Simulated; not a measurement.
Ga2O3 (R-3c), computed twice by G0W0.

```yaml
crystal:
  lattice:
    - [2.49870, 1.44262, 4.48355]
    - [-2.49870, 1.44262, 4.48355]
    - [0.00000, -2.88525, 4.48355]
  atoms:
    - { symbol: Ga, position: [0.85559, 0.85559, 0.85559] }
    - { symbol: Ga, position: [0.64441, 0.64441, 0.64441] }
    - { symbol: Ga, position: [0.14441, 0.14441, 0.14441] }
    - { symbol: Ga, position: [0.35559, 0.35559, 0.35559] }
    - { symbol: O, position: [0.75000, 0.44683, 0.05317] }
    - { symbol: O, position: [0.44683, 0.05317, 0.75000] }
    - { symbol: O, position: [0.05317, 0.75000, 0.44683] }
    - { symbol: O, position: [0.25000, 0.55317, 0.94683] }
    - { symbol: O, position: [0.94683, 0.25000, 0.55317] }
    - { symbol: O, position: [0.55317, 0.94683, 0.25000] }
```

The cell and positions are those that the Materials Project relaxed with its own functionals (PBE, PBE+U or r2SCAN), kept fixed. This is not the form that Ga2O3 usually takes at ambient conditions. PAW set soft_2, made with PBE.

The first (start PBE, 4×4×4 mesh, 207 empty bands, screening to 96 eV; 1 × NVIDIA H100 80GB HBM3 (shared by 6 runs) with 3 threads of AMD EPYC 7R13 (Zen 3), shared host) gave, on its mesh: starting gap 2.83 eV, G0W0 gap 4.48 eV, RPA ε∞ (mean) 4.29, 26 s.

The second gave: starting gap 3.52 eV, G0W0 gap 4.87 eV, RPA ε∞ (mean) 3.82, 27 s.

Question: What was changed in the input? Choose among start, files, mesh, bands and cutoff, frequency model or another key.

Changed: start from PBE to r2SCAN. A jump of this size in the start, with ε∞ moving the other way, marks another functional. Other changes could give like numbers; this is the one that was made.

Limits: not at the basis limit; no spin-orbit coupling.

[Paths, hosts, dates, memory and timing lines, banners, echoed tables and standing remarks are left out of the program output.]

[Logs are printed without paths, hosts, clocks, repeated set-up lines and the standing remarks that a program may print on its own settings, such as how far it seeks lower states.]

[Runs of the session that timed out or met a known fault of the program may be left out.]

[Cells called generated may have been cut or substituted from an entry of the Crystallography Open Database or the Materials Project.]

[Hosts, paths, dates, database ids (printed as entryN), source tags and the programs' standing remarks are cut or masked in the printed files.]
